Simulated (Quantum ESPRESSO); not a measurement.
# NaFeAs: which magnetic order is lowest

A self-consistent run ends on one state, which hangs on the start. Several orders of NaFeAs are started in Quantum ESPRESSO and their energies compared.

Program: Quantum ESPRESSO 7.5. Level of theory: PBE; plane waves with GBRV 1.5 PBE potentials, no spin-orbit coupling. Results are calculated unless marked as measured.

**1. Set-up**

It takes space group P4/nmm (No. 129, tetragonal). The conventional cell has a = 3.877 Å, b = 3.877 Å, c = 7.322 Å, α = 90.00°, β = 90.00°, γ = 90.00°. Nearest to Na lie 5 As at 2.94 to 3.14 Å and 4 Fe at 3.26 Å. Nearest to Fe lie 4 As at 2.49 Å and 4 Fe at 2.74 Å and 4 Na at 3.26 Å. Nearest to As lie 4 Fe at 2.49 Å and 5 Na at 2.94 to 3.14 Å. Farther neighbours are not listed.

The cell comes from Materials Project 2023-11-01, a database of computed structures, and need not be the stable phase.

**2. Start 1: ferro ++**

The signs are those of the starting moments on the seeded atoms, the atoms that are given a moment.

Input file pw.in:

```
&CONTROL
  calculation = 'scf'
  prefix = 'pwscf'
  outdir = './tmp'
  pseudo_dir = './pseudo'
  disk_io = 'nowf'
/
&SYSTEM
  ibrav = 0
  celldm(1) = 8
  nat = 6
  ntyp = 3
  ecutwfc = 40
  ecutrho = 280
  nbnd = 43
  occupations = 'smearing'
  smearing = 'fd'
  degauss = 0.00367493
  nspin = 2
  starting_magnetization(1) = 0
  starting_magnetization(2) = 0.175
  starting_magnetization(3) = 0
/
&ELECTRONS
  conv_thr = 1.2d-08
  electron_maxstep = 150
  mixing_beta = 0.3
/
ATOMIC_SPECIES
Na     22.9898 na_pbe_v1.5.uspp.F.UPF
Fe     55.8450 fe_pbe_v1.5.uspp.F.UPF
As     74.9216 as_pbe_v1.uspp.F.UPF
CELL_PARAMETERS alat
   0.9157536549487    0.0000000000000    0.0000000000000
   0.0000000000000    0.9157536549487    0.0000000000000
   0.0000000000000    0.0000000000000    1.7296111017104
ATOMIC_POSITIONS crystal
Na      0.0000000000    0.5000000000    0.3571843000
Na      0.5000000000    0.0000000000    0.6428157000
Fe      0.0000000000    0.0000000000    0.0000000000
Fe      0.5000000000    0.5000000000    0.0000000000
As      0.5000000000    0.0000000000    0.2137191700
As      0.0000000000    0.5000000000    0.7862808300
K_POINTS automatic
8 8 4 0 0 0
```

Command:

```sh
$ OMP_NUM_THREADS=1 mpirun -n 4 pw.x -nk 4 -in pw.in > pw.out
```

The log of the run:

```text
Program PWSCF v.7.5 starts

     Message from routine setup:
     using ibrav=0 with symmetry is DISCOURAGED, use correct ibrav instead

     K-points division:     npool     =       4
     Subspace diagonalization in iterative solution of the eigenvalue problem:

     G-vector sticks info
     --------------------
     sticks:   dense  smooth     PW     G-vecs:    dense   smooth      PW
     Sum        1201     673    213                58881    25375    4251

     Using Slab Decomposition

     bravais-lattice index     =            0
     lattice parameter (alat)  =       8.0000  a.u.
     unit-cell volume          =     742.6356 (a.u.)^3
     number of atoms/cell      =            6
     number of atomic types    =            3
     number of electrons       =        60.00
     number of Kohn-Sham states=           43
     kinetic-energy cutoff     =      40.0000  Ry
     charge density cutoff     =     280.0000  Ry
     scf convergence threshold =      1.2E-08
     mixing beta               =       0.3000
     number of iterations used =            8  plain     mixing
     Exchange-correlation= SLA  PW   PBE  PBE
                           (   1   4   3   4   0   0   0)

     celldm(1)=   8.000000  celldm(2)=   0.000000  celldm(3)=   0.000000
     celldm(4)=   0.000000  celldm(5)=   0.000000  celldm(6)=   0.000000

     crystal axes: (cart. coord. in units of alat)
               a(1) = (   0.915754   0.000000   0.000000 )
               a(2) = (   0.000000   0.915754   0.000000 )
               a(3) = (   0.000000   0.000000   1.729611 )

     reciprocal axes: (cart. coord. in units 2 pi/alat)
               b(1) = (  1.091997  0.000000  0.000000 )
               b(2) = (  0.000000  1.091997  0.000000 )
               b(3) = (  0.000000  0.000000  0.578165 )

     PseudoPot. # 1 for Na read from file:
     na_pbe_v1.5.uspp.F.UPF
     Pseudo is Ultrasoft, Zval =  9.0
     Generated by new atomic code, or converted to UPF format
     Using radial grid of  819 points,  5 beta functions with:
                l(1) =   0
                l(2) =   0
                l(3) =   1
                l(4) =   1
                l(5) =   2
     Q(r) pseudized with  8 coefficients,  rinner =    1.250   1.250   1.250
                                                       1.250   1.250

     PseudoPot. # 2 for Fe read from file:
     fe_pbe_v1.5.uspp.F.UPF
     Pseudo is Ultrasoft + core correction, Zval = 16.0
     Generated by new atomic code, or converted to UPF format
     Using radial grid of  861 points,  6 beta functions with:
                l(1) =   0
                l(2) =   0
                l(3) =   1
                l(4) =   1
                l(5) =   2
                l(6) =   2
     Q(r) pseudized with  8 coefficients,  rinner =    1.000   1.000   1.000
                                                       1.000   1.000

     PseudoPot. # 3 for As read from file:
     as_pbe_v1.uspp.F.UPF
     Pseudo is Ultrasoft + core correction, Zval =  5.0
     Generated by new atomic code, or converted to UPF format
     Using radial grid of  875 points,  6 beta functions with:
                l(1) =   0
                l(2) =   0
                l(3) =   1
                l(4) =   1
                l(5) =   2
                l(6) =   2
     Q(r) pseudized with  8 coefficients,  rinner =    1.300   1.300   1.300
                                                       1.300   1.300

     atomic species   valence    mass     pseudopotential
     Na                9.00    22.98980     Na( 1.00)
     Fe               16.00    55.84500     Fe( 1.00)
     As                5.00    74.92160     As( 1.00)

     Starting magnetic structure
     atomic species   magnetization
     Na              0.000
     Fe              0.175
     As              0.000

     16 Sym. Ops., with inversion, found ( 8 have fractional translation)

   Cartesian axes

     site n.     atom                  positions (alat units)
         1        Na     tau(   1) = (   0.0000000   0.4578768   0.6177899  )
         2        Na     tau(   2) = (   0.4578768   0.0000000   1.1118212  )
         3        Fe     tau(   3) = (   0.0000000   0.0000000   0.0000000  )
         4        Fe     tau(   4) = (   0.4578768   0.4578768   0.0000000  )
         5        As     tau(   5) = (   0.4578768   0.0000000   0.3696510  )
         6        As     tau(   6) = (   0.0000000   0.4578768   1.3599601  )

     number of k points=    45  Fermi-Dirac smearing, width (Ry)=  0.0037
                       cart. coord. in units 2pi/alat
        k(    1) = (   0.0000000   0.0000000   0.0000000), wk =   0.0039062
        k(    2) = (   0.0000000   0.0000000   0.1445412), wk =   0.0078125
        k(    3) = (   0.0000000   0.0000000  -0.2890823), wk =   0.0039062
        k(    4) = (   0.0000000   0.1364996   0.0000000), wk =   0.0156250
        k(    5) = (   0.0000000   0.1364996   0.1445412), wk =   0.0312500
        [... 40 further k-points ...]

     Dense  grid:    58881 G-vectors     FFT dimensions: (  40,  40,  75)

     Smooth grid:    25375 G-vectors     FFT dimensions: (  30,  30,  60)

     Check: negative core charge=   -0.000017
     Generating pointlists ...
     new r_m :   0.2860 (alat units)  2.2884 (a.u.) for type    1
     new r_m :   0.2427 (alat units)  1.9419 (a.u.) for type    2
     new r_m :   0.2427 (alat units)  1.9419 (a.u.) for type    3

     Initial potential from superposition of free atoms

     starting charge      57.9869, renormalised to      60.0000
     Starting wfcs are   44 randomized atomic wfcs

     Self-consistent Calculation

     iteration #  1     ecut=    40.00 Ry     beta= 0.30
     Davidson diagonalization with overlap
     ethr =  1.00E-02,  avg # of iterations =  4.8

     total energy              =    -769.89322351 Ry
     estimated scf accuracy    <       6.97298250 Ry

     total magnetization       =     1.96 Bohr mag/cell
     absolute magnetization    =     2.85 Bohr mag/cell

     iteration #  2     ecut=    40.00 Ry     beta= 0.30
     Davidson diagonalization with overlap
     ethr =  1.00E-02,  avg # of iterations =  2.7

     total energy              =    -769.08837792 Ry
     estimated scf accuracy    <      34.00064644 Ry

     total magnetization       =     1.51 Bohr mag/cell
     absolute magnetization    =     2.07 Bohr mag/cell

     iteration #  3     ecut=    40.00 Ry     beta= 0.30
     Davidson diagonalization with overlap
     ethr =  1.00E-02,  avg # of iterations =  2.1

     total energy              =    -771.95442811 Ry
     estimated scf accuracy    <       0.46246290 Ry

     total magnetization       =     3.64 Bohr mag/cell
     absolute magnetization    =     4.07 Bohr mag/cell

     [... further iterations left out ...]

     iteration # 13     ecut=    40.00 Ry     beta= 0.30
     Davidson diagonalization with overlap
     ethr =  6.72E-09,  avg # of iterations =  4.0

     total energy              =    -772.03489928 Ry
     estimated scf accuracy    <       0.00000140 Ry

     total magnetization       =     4.95 Bohr mag/cell
     absolute magnetization    =     5.41 Bohr mag/cell

     iteration # 14     ecut=    40.00 Ry     beta= 0.30
     Davidson diagonalization with overlap
     ethr =  2.34E-09,  avg # of iterations =  2.6

     total energy              =    -772.03490076 Ry
     estimated scf accuracy    <       0.00000013 Ry

     total magnetization       =     4.96 Bohr mag/cell
     absolute magnetization    =     5.42 Bohr mag/cell

     iteration # 15     ecut=    40.00 Ry     beta= 0.30
     Davidson diagonalization with overlap
     ethr =  2.22E-10,  avg # of iterations =  3.8

     total energy              =    -772.03490127 Ry
     estimated scf accuracy    <       0.00000011 Ry

     total magnetization       =     4.96 Bohr mag/cell
     absolute magnetization    =     5.41 Bohr mag/cell

     iteration # 16     ecut=    40.00 Ry     beta= 0.30
     Davidson diagonalization with overlap
     ethr =  1.77E-10,  avg # of iterations =  2.0

     Magnetic moment per site  (integrated on atomic sphere of radius R)
     atom   1 (R=0.286)  charge=  8.2777  magn=  0.0092
     atom   2 (R=0.286)  charge=  8.2777  magn=  0.0092
     atom   3 (R=0.243)  charge= 14.3462  magn=  2.4626
     atom   4 (R=0.243)  charge= 14.3462  magn=  2.4626
     atom   5 (R=0.243)  charge=  2.8171  magn= -0.0540
     atom   6 (R=0.243)  charge=  2.8171  magn= -0.0540

     End of self-consistent calculation

     [... lines left out ...]
     the Fermi energy is     8.0470 ev

!    total energy              =    -772.03490143 Ry
     estimated scf accuracy    <       0.00000001 Ry
     smearing contrib. (-TS)   =      -0.00195940 Ry
     internal energy E=F+TS    =    -772.03294203 Ry

     The total energy is F=E-TS. E is the sum of the following terms:
     one-electron contribution =    -619.78665644 Ry
     hartree contribution      =     328.27585955 Ry
     xc contribution           =    -150.42925740 Ry
     ewald contribution        =    -330.09288774 Ry

     total magnetization       =     4.96 Bohr mag/cell
     absolute magnetization    =     5.42 Bohr mag/cell

     convergence has been achieved in  16 iterations

=------------------------------------------------------------------------------=
   JOB DONE.
=------------------------------------------------------------------------------=
```

Run time: 91 s. Hardware: 4 MPI ranks of Arm Neoverse V1, shared host; peak memory 0.78 GiB; 6.1 min of CPU time.

Spin moment in the atom's sphere by atom:

```tsv
atom	spin moment in the atom's sphere (μB)
Na1	0.01
Na2	0.01
Fe3	2.46
Fe4	2.46
As5	-0.05
As6	-0.05
```

Numbers from this step:

* smearing term TS: 0.02666 eV
* magnetization: 4.961 μB
* absolute magnetization: 5.417 μB
* final state: ferromagnetic

**3. Run 2 (antiferro +−)**

Changes to pw.in since step 2:

```diff
@@ -11,6 +11,6 @@
   nat = 6
-  ntyp = 3
+  ntyp = 4
   ecutwfc = 40
   ecutrho = 280
-  nbnd = 43
+  nbnd = 40
   occupations = 'smearing'
@@ -21,3 +21,4 @@
   starting_magnetization(2) = 0.175
-  starting_magnetization(3) = 0
+  starting_magnetization(3) = -0.175
+  starting_magnetization(4) = 0
 /
@@ -30,3 +31,4 @@
 Na     22.9898 na_pbe_v1.5.uspp.F.UPF
-Fe     55.8450 fe_pbe_v1.5.uspp.F.UPF
+Fe1    55.8450 fe_pbe_v1.5.uspp.F.UPF
+Fe2    55.8450 fe_pbe_v1.5.uspp.F.UPF
 As     74.9216 as_pbe_v1.uspp.F.UPF
@@ -39,4 +41,4 @@
 Na      0.5000000000    0.0000000000    0.6428157000
-Fe      0.0000000000    0.0000000000    0.0000000000
-Fe      0.5000000000    0.5000000000    0.0000000000
+Fe1     0.0000000000    0.0000000000    0.0000000000
+Fe2     0.5000000000    0.5000000000    0.0000000000
 As      0.5000000000    0.0000000000    0.2137191700
```

The log of the run:

```text
[banner, memory and clock lines left out]
Program PWSCF v.7.5 starts

     Message from routine setup:
     using ibrav=0 with symmetry is DISCOURAGED, use correct ibrav instead

     bravais-lattice index     =            0
     lattice parameter (alat)  =       8.0000  a.u.
     unit-cell volume          =     742.6356 (a.u.)^3
     number of atoms/cell      =            6
     number of atomic types    =            4
     number of electrons       =        60.00
     number of Kohn-Sham states=           40
     kinetic-energy cutoff     =      40.0000  Ry
     charge density cutoff     =     280.0000  Ry
     scf convergence threshold =      1.2E-08
     mixing beta               =       0.3000
     number of iterations used =            8  plain     mixing
     Exchange-correlation= SLA  PW   PBE  PBE
                           (   1   4   3   4   0   0   0)

     celldm(1)=   8.000000  celldm(2)=   0.000000  celldm(3)=   0.000000
     celldm(4)=   0.000000  celldm(5)=   0.000000  celldm(6)=   0.000000

     crystal axes: (cart. coord. in units of alat)
               a(1) = (   0.915754   0.000000   0.000000 )
               a(2) = (   0.000000   0.915754   0.000000 )
               a(3) = (   0.000000   0.000000   1.729611 )

     reciprocal axes: (cart. coord. in units 2 pi/alat)
               b(1) = (  1.091997  0.000000  0.000000 )
               b(2) = (  0.000000  1.091997  0.000000 )
               b(3) = (  0.000000  0.000000  0.578165 )

     PseudoPot. # 1 for Na read from file:
     na_pbe_v1.5.uspp.F.UPF
     Pseudo is Ultrasoft, Zval =  9.0

     PseudoPot. # 2 for Fe read from file:
     fe_pbe_v1.5.uspp.F.UPF
     Pseudo is Ultrasoft + core correction, Zval = 16.0

     PseudoPot. # 3 for Fe read from file:
     fe_pbe_v1.5.uspp.F.UPF
     Pseudo is Ultrasoft + core correction, Zval = 16.0

     PseudoPot. # 4 for As read from file:
     as_pbe_v1.uspp.F.UPF
     Pseudo is Ultrasoft + core correction, Zval =  5.0

     atomic species   valence    mass     pseudopotential
     Na                9.00    22.98980     Na( 1.00)
     Fe1              16.00    55.84500     Fe( 1.00)
     Fe2              16.00    55.84500     Fe( 1.00)
     As                5.00    74.92160     As( 1.00)

     Starting magnetic structure
     atomic species   magnetization
     Na              0.000
     Fe1             0.175
     Fe2            -0.175
     As              0.000

      8 Sym. Ops. (no inversion) found

   Cartesian axes

     site n.     atom                  positions (alat units)
         1        Na     tau(   1) = (   0.0000000   0.4578768   0.6177899  )
         2        Na     tau(   2) = (   0.4578768   0.0000000   1.1118212  )
         3        Fe1    tau(   3) = (   0.0000000   0.0000000   0.0000000  )
         4        Fe2    tau(   4) = (   0.4578768   0.4578768   0.0000000  )
         5        As     tau(   5) = (   0.4578768   0.0000000   0.3696510  )
         6        As     tau(   6) = (   0.0000000   0.4578768   1.3599601  )

     number of k points=    45  Fermi-Dirac smearing, width (Ry)=  0.0037
                       cart. coord. in units 2pi/alat
        k(    1) = (   0.0000000   0.0000000   0.0000000), wk =   0.0039062
        k(    2) = (   0.0000000   0.0000000   0.1445412), wk =   0.0078125
        k(    3) = (   0.0000000   0.0000000  -0.2890823), wk =   0.0039062
        k(    4) = (   0.0000000   0.1364996   0.0000000), wk =   0.0156250
        k(    5) = (   0.0000000   0.1364996   0.1445412), wk =   0.0312500
        [... 40 further k-points ...]

     Dense  grid:    58881 G-vectors     FFT dimensions: (  40,  40,  75)

     Smooth grid:    25375 G-vectors     FFT dimensions: (  30,  30,  60)

     Check: negative core charge=   -0.000017
     Generating pointlists ...
     new r_m :   0.2860 (alat units)  2.2884 (a.u.) for type    1
     new r_m :   0.2427 (alat units)  1.9419 (a.u.) for type    2
     new r_m :   0.2427 (alat units)  1.9419 (a.u.) for type    3
     new r_m :   0.2427 (alat units)  1.9419 (a.u.) for type    4

     Initial potential from superposition of free atoms

     starting charge      57.9869, renormalised to      60.0000
     Starting wfcs are   44 randomized atomic wfcs

     Self-consistent Calculation

     iteration #  1     ecut=    40.00 Ry     beta= 0.30
     Davidson diagonalization with overlap
     ethr =  1.00E-02,  avg # of iterations =  3.0

     total energy              =    -770.12426488 Ry
     estimated scf accuracy    <       6.51730015 Ry

     total magnetization       =    -0.00 Bohr mag/cell
     absolute magnetization    =     2.82 Bohr mag/cell

     iteration #  2     ecut=    40.00 Ry     beta= 0.30
     Davidson diagonalization with overlap
     ethr =  1.00E-02,  avg # of iterations =  3.4

     total energy              =    -769.48723563 Ry
     estimated scf accuracy    <      28.89579275 Ry

     total magnetization       =    -0.00 Bohr mag/cell
     absolute magnetization    =     2.82 Bohr mag/cell

     [... further iterations left out ...]

     iteration # 17     ecut=    40.00 Ry     beta= 0.30
     Davidson diagonalization with overlap
     ethr =  1.29E-10,  avg # of iterations =  2.1

     total energy              =    -772.03991629 Ry
     estimated scf accuracy    <       0.00000002 Ry

     total magnetization       =    -0.00 Bohr mag/cell
     absolute magnetization    =     5.15 Bohr mag/cell

     iteration # 18     ecut=    40.00 Ry     beta= 0.30
     Davidson diagonalization with overlap
     ethr =  3.47E-11,  avg # of iterations =  2.2

     Magnetic moment per site  (integrated on atomic sphere of radius R)
     atom   1 (R=0.286)  charge=  8.2732  magn=  0.0000
     atom   2 (R=0.286)  charge=  8.2732  magn=  0.0000
     atom   3 (R=0.243)  charge= 14.3594  magn=  2.3188
     atom   4 (R=0.243)  charge= 14.3594  magn= -2.3189
     atom   5 (R=0.243)  charge=  2.8237  magn=  0.0000
     atom   6 (R=0.243)  charge=  2.8237  magn=  0.0000

     End of self-consistent calculation

     [... lines left out ...]
     the Fermi energy is     8.3338 ev

!    total energy              =    -772.03991631 Ry
     estimated scf accuracy    <          6.7E-09 Ry
     smearing contrib. (-TS)   =      -0.00280368 Ry
     internal energy E=F+TS    =    -772.03711262 Ry

     The total energy is F=E-TS. E is the sum of the following terms:
     one-electron contribution =    -620.13416927 Ry
     hartree contribution      =     328.61377083 Ry
     xc contribution           =    -150.42382644 Ry
     ewald contribution        =    -330.09288774 Ry

     total magnetization       =    -0.00 Bohr mag/cell
     absolute magnetization    =     5.15 Bohr mag/cell

     convergence has been achieved in  18 iterations
```

Elapsed: 95 s, on 4 MPI ranks; peak memory 0.76 GiB; 6.3 min of CPU time.

Spin moment in the atom's sphere by atom:

```tsv
atom	spin moment in the atom's sphere (μB)
Na1	0.00
Na2	0.00
Fe3	2.32
Fe4	-2.32
As5	0.00
As6	0.00
```

Numbers from this step:

```yaml
smearing_term_ts: 0.03815 eV
magnetization: 0 μB
absolute_magnetization: 5.152 μB
final_state: antiferromagnetic
```

[end of part 1 of 2]

[Logs and program files are shortened in this print: banners, set-up blocks, solver, clock and traceback lines can be left out without a mark of their own.]

[Logs are printed without paths, hosts, clocks, repeated set-up lines and the standing remarks that a program may print on its own settings, such as how far it seeks lower states.]

[Hosts, paths, dates, database ids (printed as entryN), source tags and the programs' standing remarks are cut or masked in the printed files.]

[Where a cell is said to come from a database of computed structures, the database is the Materials Project.]
